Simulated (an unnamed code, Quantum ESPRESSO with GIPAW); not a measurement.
# SrLiAlF6: working out the 27Al quadrupolar coupling

A plane-wave PAW calculation (PBEsol, the unnamed code) gives this electric field gradient, in 10²¹ V/m² and Cartesian axes, at one Al site of SrLiAlF6 (atom 3; AlF6; site symmetry 32):

```
     -0.0219        0.0000        0.0000
      0.0000       -0.0219        0.0000
      0.0000        0.0000        0.0438
```

27Al has spin 5/2, Q = 0.1466 barn and |γ|/2π = 11.1031 MHz/T. The cell is the P-31c form of a database entry, atoms relaxed, static and at 0 K. The PAW files were made for PBE.

**Task.** Find C_Q, η_Q and ν_Q, and the shift and width of the central transition under fast MAS at 9.4 T and 14.1 T.

1. The tensor is symmetric and traceless. Its eigenvalues, ordered by size, are V_xx = -0.0219, V_yy = -0.0219 and V_zz = 0.0438.

2. η_Q = (V_xx − V_yy)/V_zz = 0.000.

3. C_Q = eQV_zz/h. One unit of 10²¹ V/m² with one barn gives 24.18 MHz, so C_Q = 24.18 × 0.1466 × 0.0438 = 0.155 MHz. A spectrum shows its size, not its sign.

4. ν_Q = 3C_Q/[2I(2I−1)] = 0.023 MHz in size, and P_Q = |C_Q|√(1 + η²/3) = 0.155 MHz.

5. The resonances lie at ν0 = 104.37 and 156.55 MHz, so ν_Q/ν0 is 0.000 at most and second order holds. The centre of gravity moves by δ_Q = −(3/40)(P_Q/ν0)² F × 10⁶ ppm, with F = [I(I+1) − 3/4]/[I²(2I−1)²] = 0.08: -0.0133 ppm at 9.4 T and -0.00590 ppm at 14.1 T.

6. Summing the second-order term over orientations gives a full width of 0.0284 ppm (0.0030 kHz) and 0.0126 ppm (0.0020 kHz). In ppm both fall as 1/B²: (9.4/14.1)² = 0.444. The spinning rate must pass the static width for this shape to show cleanly.

Cost of the run (unnamed code, SCF and fields at the nuclei, PBEsol, SrLiAlF6, 18 atoms, k-mesh 4×4×2, cutoff 420 eV): 2.8 s of wall time on 4 threads of Arm Neoverse V1, shared host.

[Banner, clock, file and message-heading lines were taken out of the pw.x and gipaw.x logs.]

[Logs are printed without paths, hosts, clocks, repeated set-up lines and the standing remarks that a program may print on its own settings, such as how far it seeks lower states.]

[Hosts, paths, dates, database ids (printed as entryN), source tags and the programs' standing remarks are cut or masked in the printed files.]

[This study's Quantum ESPRESSO runs used a patched development version (8.0dev).]
